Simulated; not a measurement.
# V_I in CaI2 (P-3m1), charge −1, part 2 of 2

Wanted: the geometry of V_I at charge −1 in CaI2 (P-3m1), and the states that it brings. We take a cell of 54 host atoms with 1 I taken out.

Plane-wave PAW DFT, PBEsol and PBEsol with spin-orbit coupling; relaxation and single points of a defect supercell at fixed charge in a uniform background.

So far: Set-up; Relaxing the atoms, PBEsol.

## Step 3: Single point

Level of this step: plane-wave PAW DFT, PBEsol; single point of a supercell at fixed charge in a uniform background; PAW set soft_1.

The energy is taken again at one point at (¼, ¼, ¼), on the same structure. This run also reports how far each state near the gap is spread.

The sampling is now one point at (¼, ¼, ¼).

Contents of qm1.semi/input.yaml:

```yaml
crystal:
  checkpoint: "../qm1.relax.run"
  host: checkpoint
total_charge: -1
basis:
  ecutwfc: 420
  xc_grid: 2
hamiltonian:
  xc: pbesol
  pseudopotentials: { kind: paw, paw: { folder: soft_1 }, xc_functional: pbe }
kpoints:
  mp_grid: { grid: [1, 1, 1], shift: [0.25, 0.25, 0.25] }
scf:
  occupations: { method: fixed }
  max_iter: 60
output:
  forces: true
  charged_corrections:
    epsilon: [3.92, 3.92, 3.49]
    static_epsilon: [6.75, 6.75, 4.08]
    defect_position: [0.555556, 0.444444, 0.37644]
  eigenvalues: true
  eigenstates: { localisation: true }
  populations: true
checkpoint:
  read: "../qm1.relax.run"
  write: "../qm1.semi.run"
  compress: false
  write_wavefunctions: false
  write_every: 100000
```

On the command line:

```bash
$ dft run input.yaml --threads 5 --pin off --max-ram 65945MiB --backend cuda --events-out ev --progress --plain --runs-dir out
```

Numbers of over 12 decimals in the logs are rounded to 6 here.

The log of the run:

```text
[...]
crystal.checkpoint: the structure is that of <dir>, a `relax` run, at its step 5: its result, under pbesol at a charge of -1 e; 53 atoms read, 0 with a starting moment; crystal.structure_sha256 for this input is
[...]
GPU FFT provider: cuFFT
GPU libraries: cuBLAS 13.8.2, cuFFT 12.4.0, cuSOLVER 12.3.4
Crystal: 53 atoms, lattice volume = 2182.153 Å³
Basis set: ecut = 420 eV, 42707 PW (Γ), exchange–correlation on 180×180×192 points (8 copies of the dense FFT grid, shifted against one another)
Bands: 466, of which v1, the nominal top of the filled ones, is band 388 counted from 1 (387 counted from 0)
Symmetry: 1 space group operations
[...]
k-points: 1
[...]
Stability of the state it starts from, as read at its close in the unpolarized treatment: not read negative (Ritz values of 1 − χ₀K, real part plus size of imaginary part, from 1.2 to 2.4, by its mixing steps under no symmetry)
[...]
GPU buffer pool allocated for 777600 grid points (all kernels)
[...]
iter 1 solved again at ethr=9.29e-6 eV; its pass at ethr=3.10e-3 eV (dr2=7.21e-2 eV) is discarded
[...]
SCF iter   8: F=-292498.191424 eV  HF=-292498.191424 eV  |F-HF|=1.75e-8  |Δ(HF+E_count)|=   4.83e-7  Δρ=1.32e-6  dr2=7.93e-8  ethr=1.29e-11  ⟨swp⟩=28.0  Hψ=3702  notcnv=0
SCF 1 converged in 8 iterations: F = -292498.191424 eV  dr2 = 7.93e-8
[...]
SCF converged after 8 iterations
Free energy (F): -292498.191424 eV
[...]
Internal energy: -292498.191424 eV  (E = F + TS)
E sigma→0 (E₀):  -292498.191424 eV
Fermi energy:    7.258033 eV
[...]
--- Forces (eV/Å), atoms counted from 1 ---
  atom   1  Ca    -0.00394065     0.00288518    -0.00292236
  atom   2  I     -0.00382452    -0.00124496     0.03466452
  atom   3  I     -0.01925383    -0.00225818    -0.01768153
  [... 5 atoms left out ...]
  atom   9  I     -0.01379526    -0.01458839    -0.02294594
  [... 11 atoms left out ...]
  atom  21  I      0.01815332    -0.00634619    -0.02840628
  [... 4 atoms left out ...]
  atom  26  I      0.00216106    -0.00025387     0.03262146
  atom  27  Ca     0.06330856     0.03219405    -0.04237795
  [... 4 atoms left out ...]
  atom  32  I      0.00705667     0.02005930    -0.02370912
  [... 11 atoms left out ...]
  atom  44  I      0.01509559    -0.01240432    -0.02898131
  atom  45  Ca    -0.06187234     0.03771045    -0.01479708
  [... 4 atoms left out ...]
  atom  50  I     -0.00916664     0.01780271    -0.02016309
  atom  51  Ca     0.00168326    -0.07316197    -0.04176662
  [... 2 atoms left out ...]
  max |Σ_I F_I| component: 3.16e-4 eV/Å
[...]
F Makov-Payne    = n/a  (the rows are of the electrons' constant alone; dft place-levels tells what screens the charge)
[...]
--- Band table (eV) ---
[...]
--- Löwdin populations: 53 sites ---
  site symbol       q [e]
     0     Ca      8.4830
     1      I     17.5973
     2      I     17.6250
  [... 5 atoms left out ...]
     8      I     17.6217
  [... 11 atoms left out ...]
    20      I     17.6225
  [... 4 atoms left out ...]
    25      I     17.5925
    26     Ca      8.7132
  [... 4 atoms left out ...]
    31      I     17.6217
  [... 11 atoms left out ...]
    43      I     17.6225
    44     Ca      8.7295
  [... 4 atoms left out ...]
    49      I     17.6249
    50     Ca      8.7146
  [... 2 atoms left out ...]
  spilling = 0.008162 (of n_electrons = 776.000000)
```

The job ended after 6 s (1 × NVIDIA H100 80GB HBM3 with 5 threads of AMD EPYC 7R13 (Zen 3), shared host; peak memory 1.7 GiB).

The column dr2 measures how far the density is from self-consistency, as an energy; F and HF (Harris–Foulkes) agree once it is small.

Under PBEsol at one point at (¼, ¼, ¼) the largest force component on this structure is 0.08 eV/Å.

From eigenstates.tsv, first k-point; energies on the run's zero. The participation number counts the atoms that a state is spread over, of 53; bands count from 0.

| spin | band | energy (eV) | occupation | participation | largest share on | share |
| --- | --- | --- | --- | --- | --- | --- |
| both | 382 | 3.543 | 2.00 | 19.6 | I40 | 0.09 |
| both | 383 | 3.604 | 2.00 | 21.4 | I46 | 0.09 |
| both | 384 | 3.642 | 2.00 | 23.3 | I21 | 0.08 |
| both | 385 | 3.680 | 2.00 | 19.0 | I5 | 0.08 |
| both | 386 | 3.724 | 2.00 | 24.8 | I40 | 0.08 |
| both | 387 | 7.258 | 2.00 | 5.4 | Ca45 | 0.25 |
| both | 388 | 7.377 | 0.00 | 19.9 | Ca1 | 0.07 |
| both | 389 | 7.380 | 0.00 | 21.1 | Ca1 | 0.07 |
| both | 390 | 7.702 | 0.00 | 19.9 | Ca1 | 0.07 |
| both | 391 | 7.732 | 0.00 | 19.3 | Ca4 | 0.09 |
| both | 392 | 7.766 | 0.00 | 20.0 | Ca4 | 0.09 |

Under PBEsol at one point at (¼, ¼, ¼), the highest filled state is spread over 5 of 53 atoms, and the lowest empty one, 0.12 eV above it, is spread over 20 of 53 atoms.

Löwdin populations of the atoms near the centre, and their excess over far atoms of the same element, which can also hold differences between inequivalent host sites (the log counts sites from 0):

| atom | distance from the centre (Å) | electrons | excess |
| --- | --- | --- | --- |
| Ca45 | 2.81 | 8.729 | 0.247 |
| Ca51 | 2.81 | 8.715 | 0.233 |
| Ca27 | 2.82 | 8.713 | 0.231 |
| I50 | 4.40 | 17.625 | 0.026 |
| I32 | 4.40 | 17.622 | 0.023 |
| I9 | 4.40 | 17.622 | 0.023 |
| I3 | 4.40 | 17.625 | 0.026 |
| I44 | 4.40 | 17.623 | 0.024 |

## Step 4: Single point on the relaxed structure, PBEsol with spin-orbit coupling

Spin–orbit coupling can split band edges and defect states; the structure is kept. This run also reports how far each state near the gap is spread.

Contents of qm1.soc/input.yaml:

```yaml
crystal:
  checkpoint: "../qm1.relax.run"
  host: checkpoint
total_charge: -1
basis:
  ecutwfc: 420
  xc_grid: 2
hamiltonian:
  xc: pbesol
  pseudopotentials: { kind: paw_fr, paw: { folder: soft_1 }, xc_functional: pbe }
kpoints:
  mp_grid: { grid: [1, 1, 1], shift: [0.25, 0.25, 0.25] }
magnetization:
  noncollinear: true
  spin_orbit: true
scf:
  occupations: { method: fixed }
  max_iter: 60
output:
  forces: true
  charged_corrections:
    epsilon: [3.92, 3.92, 3.49]
    static_epsilon: [6.75, 6.75, 4.08]
    defect_position: [0.555556, 0.444444, 0.37644]
  eigenvalues: true
  eigenstates: { localisation: true }
  populations: true
checkpoint:
  write: "../qm1.soc.run"
  compress: false
  write_wavefunctions: false
  write_every: 100000
```

The log of the run:

```text
[...]
non-collinear run that drives no moment, with spin-orbit: no starting moment large enough to seed its density (crystal.atoms[].spin), no starting occupations that ask for one, no magnetisation constraint and no magnetic field, so the semilocal B_xc is pinned [...]
[...]
GPU FFT provider: cuFFT
GPU libraries: cuBLAS 13.8.2, cuFFT 12.4.0, cuSOLVER 12.3.4
Crystal: 53 atoms, lattice volume = 2182.153 Å³
Basis set: ecut = 420 eV, 42707 PW (Γ), exchange–correlation on 180×180×192 points (8 copies of the dense FFT grid, shifted against one another)
Bands: 932, of which v1, the nominal top of the filled ones, is band 776 counted from 1 (775 counted from 0)
Symmetry: 1 space group operations + 1 with time reversal
k-points: 1
Projection manifold: j_resolved (fully-relativistic pseudo-atomic orbitals)
[...]
[... 4 atoms left out ...]
  atom  32  I      0.00776548     0.02010283    -0.03084434
  [... 11 atoms left out ...]
  atom  44  I      0.01463330    -0.01308166    -0.03603801
  atom  45  Ca    -0.06432326     0.03913491    -0.01749110
  [... 4 atoms left out ...]
  atom  50  I     -0.01002037     0.01782229    -0.02713316
  atom  51  Ca     0.00176732    -0.07601724    -0.04459808
  [... 2 atoms left out ...]
  max |Σ_I F_I| component: 2.31e-5 eV/Å
[...]
--- Band table (eV) ---
[...]
--- Löwdin populations: 53 sites ---
  site symbol       q [e]
     0     Ca      8.4841
     1      I     17.5955
     2      I     17.6233
  [... 5 atoms left out ...]
     8      I     17.6199
  [... 11 atoms left out ...]
    20      I     17.6208
  [... 4 atoms left out ...]
    25      I     17.5907
    26     Ca      8.7138
  [... 4 atoms left out ...]
    31      I     17.6200
  [... 11 atoms left out ...]
    43      I     17.6208
    44     Ca      8.7300
  [... 4 atoms left out ...]
    49      I     17.6232
    50     Ca      8.7152
  [... 2 atoms left out ...]
  spilling = 0.008218 (of n_electrons = 776.000000)
[key lines of the parts left out:]
SCF converged after 16 iterations
Magnetization: |M| = 0.0000 μB,  M = (+0.0000, +0.0000, +0.0000) μB
Free energy (F): -292602.612072 eV
Fermi energy:    7.261444 eV
```

Wall time 23 s (1 × NVIDIA H100 80GB HBM3 with 5 threads); peak memory 6.8 GiB.

Under PBEsol with spin-orbit coupling at one point at (¼, ¼, ¼) the largest force component on this structure is 0.09 eV/Å.

Under PBEsol with spin-orbit coupling at one point at (¼, ¼, ¼), the highest filled state is spread over 5 of 53 atoms, and the lowest empty one, 0.12 eV above it, is spread over 20 of 53 atoms.

From the caveats of place-levels on the PBEsol with spin-orbit coupling run of this state at one point at (¼, ¼, ¼), each cut to its opening words:

- charge −1: how wide its charge is, is not read beside other atoms or cores, and a band state would take no correction
- charge −1: a band-filling correction moves a carrier to the host's band edge, which changes its energy by -0.151 eV
- charge −1: its displacements don't fall off away from the defect: farther atoms stand 0.017 Å off the host's places

## Step 5: What came out

| Property | Result |
| --- | --- |
| charge | −1 |
| energy gained in the first finished relaxation of this state as set up | 0.55 eV, from the randomly displaced start |
| largest displacement from the ideal sites (PBEsol) | 0.31 Å |
| atoms nearest to the centre (PBEsol) | Ca 2.81, Ca 2.81, Ca 2.82, I 4.40, I 4.40, I 4.40, I 4.40, I 4.40, I 4.40, I 4.41, I 4.41, I 4.41 Å |
| highest filled state at the first k-point (PBEsol, one point at (¼, ¼, ¼)) | spread over 5 of 53 atoms |
| lowest empty state at the first k-point (PBEsol, one point at (¼, ¼, ¼)) | 0.12 eV above it, spread over 20 of 53 atoms |
| highest filled state at the first k-point (PBEsol with spin-orbit coupling, one point at (¼, ¼, ¼)) | spread over 5 of 53 atoms |
| lowest empty state at the first k-point (PBEsol with spin-orbit coupling, one point at (¼, ¼, ¼)) | 0.12 eV above it, spread over 20 of 53 atoms |

At charge −1 the cell relaxes by 0.55 eV from its start (a figure that depends in part on that start) in its first finished relaxation; after the last one (PBEsol) atoms stand up to 0.31 Å from the ideal sites; at the first k-point (PBEsol, one point at (¼, ¼, ¼)) the highest filled state is spread over 5 of 53 atoms and the lowest empty one lies 0.12 eV above it. place-levels (PBEsol with spin-orbit coupling) holds charge −1 at 0 μB, and puts (0/−1) at 3.27 eV (with band filling) above the valence top, with a gap of 3.20 eV. The energy fell by 0.548 eV from the randomly displaced start; against the sites as typed, Ca45 ends farthest off, by 0.31 Å, once the mean shift is taken out. Under PBEsol at one point at (¼, ¼, ¼), the place-levels run that reads this state adds a band-filling term of -0.15 eV, which it does where it finds carriers beyond a band edge of the host. Under PBEsol with spin-orbit coupling at one point at (¼, ¼, ¼), the place-levels run that reads this state adds a band-filling term of -0.15 eV, which it does where it finds carriers beyond a band edge of the host. What this leaves open (PBEsol results): one k-point off the zone centre stands for the whole zone; PBEsol makes the gap too small and tends to spread out bound carriers; spin–orbit coupling, which can matter with heavy atoms, is left out.

[Logs are printed without paths, hosts, clocks, repeated set-up lines and the standing remarks that a program may print on its own settings, such as how far it seeks lower states.]

[Hosts, paths, dates, database ids (printed as entryN), source tags and the programs' standing remarks are cut or masked in the printed files.]

[A defect's name tells the site on which it was built; relaxed atoms can leave that site.]

[For some hosts the program warned that the k-mesh of the response run may be too coarse for force constants and the static dielectric constant; such warnings are not shown here.]
